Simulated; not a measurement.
Records of electronic-structure calculations.

```json
{"subject": "Collinear magnetic orders of LaCrGe3", "lattice_ang": [[6.2004, 0.0, 0.0], [-3.1002, 5.3697, 0.0], [0.0, 0.0, 5.766]], "atoms": [["La", 0.3333, 0.6667, 0.75], ["La", 0.6667, 0.3333, 0.25], ["Cr", 0.0, 0.0, 0.0], ["Cr", 0.0, 0.0, 0.5], ["Ge", 0.1934, 0.3867, 0.25], ["Ge", 0.8066, 0.1934, 0.75], ["Ge", 0.6133, 0.8066, 0.25], ["Ge", 0.8066, 0.6133, 0.75], ["Ge", 0.1934, 0.8066, 0.25], ["Ge", 0.3867, 0.1934, 0.75]], "method": "PBE; plane-wave spin-polarised DFT, collinear, PAW, self-consistent single point; PAW set soft_1 (and 2 further levels or steps)", "program": "unnamed code", "settings_of_one_run": "cutoff 420 eV, 6×6×6 k-mesh, Fermi-Dirac occupations, smearing width 0.05 eV, search for lower states off, start orbitals atoms, PAW set soft 1", "cost": "3 runs, 7.5 min in all on 4 threads of AMD EPYC 7R43, shared host (the runs of this entry)", "notes": "The run is spin-polarised, with a total moment of 2.68 μB a cell. Functional: PBE. The cell is a database entry; whether it is the phase that this substance takes at low temperature was not checked, so the results belong to this structure alone. The program’s own search for lower states was off in the run that this rests on.", "results": {"lowest_state_found": "ferromagnetic (initial ferro ++)", "largest_site_moment_in_that_state": "1.53 μB", "net_moment_a_cell_in_that_state": "2.68 μB", "next_state": "antiferromagnetic, 90.8 meV a magnetic atom higher"}}
```

[Logs and program files are shortened in this print: banners, set-up blocks, solver, clock and traceback lines can be left out without a mark of their own.]

[Logs are printed without paths, hosts, clocks, repeated set-up lines and the standing remarks that a program may print on its own settings, such as how far it seeks lower states.]

[Hosts, paths, dates, database ids (printed as entryN), source tags and the programs' standing remarks are cut or masked in the printed files.]

[Where a cell is said to come from a database of computed structures, the database is the Materials Project.]
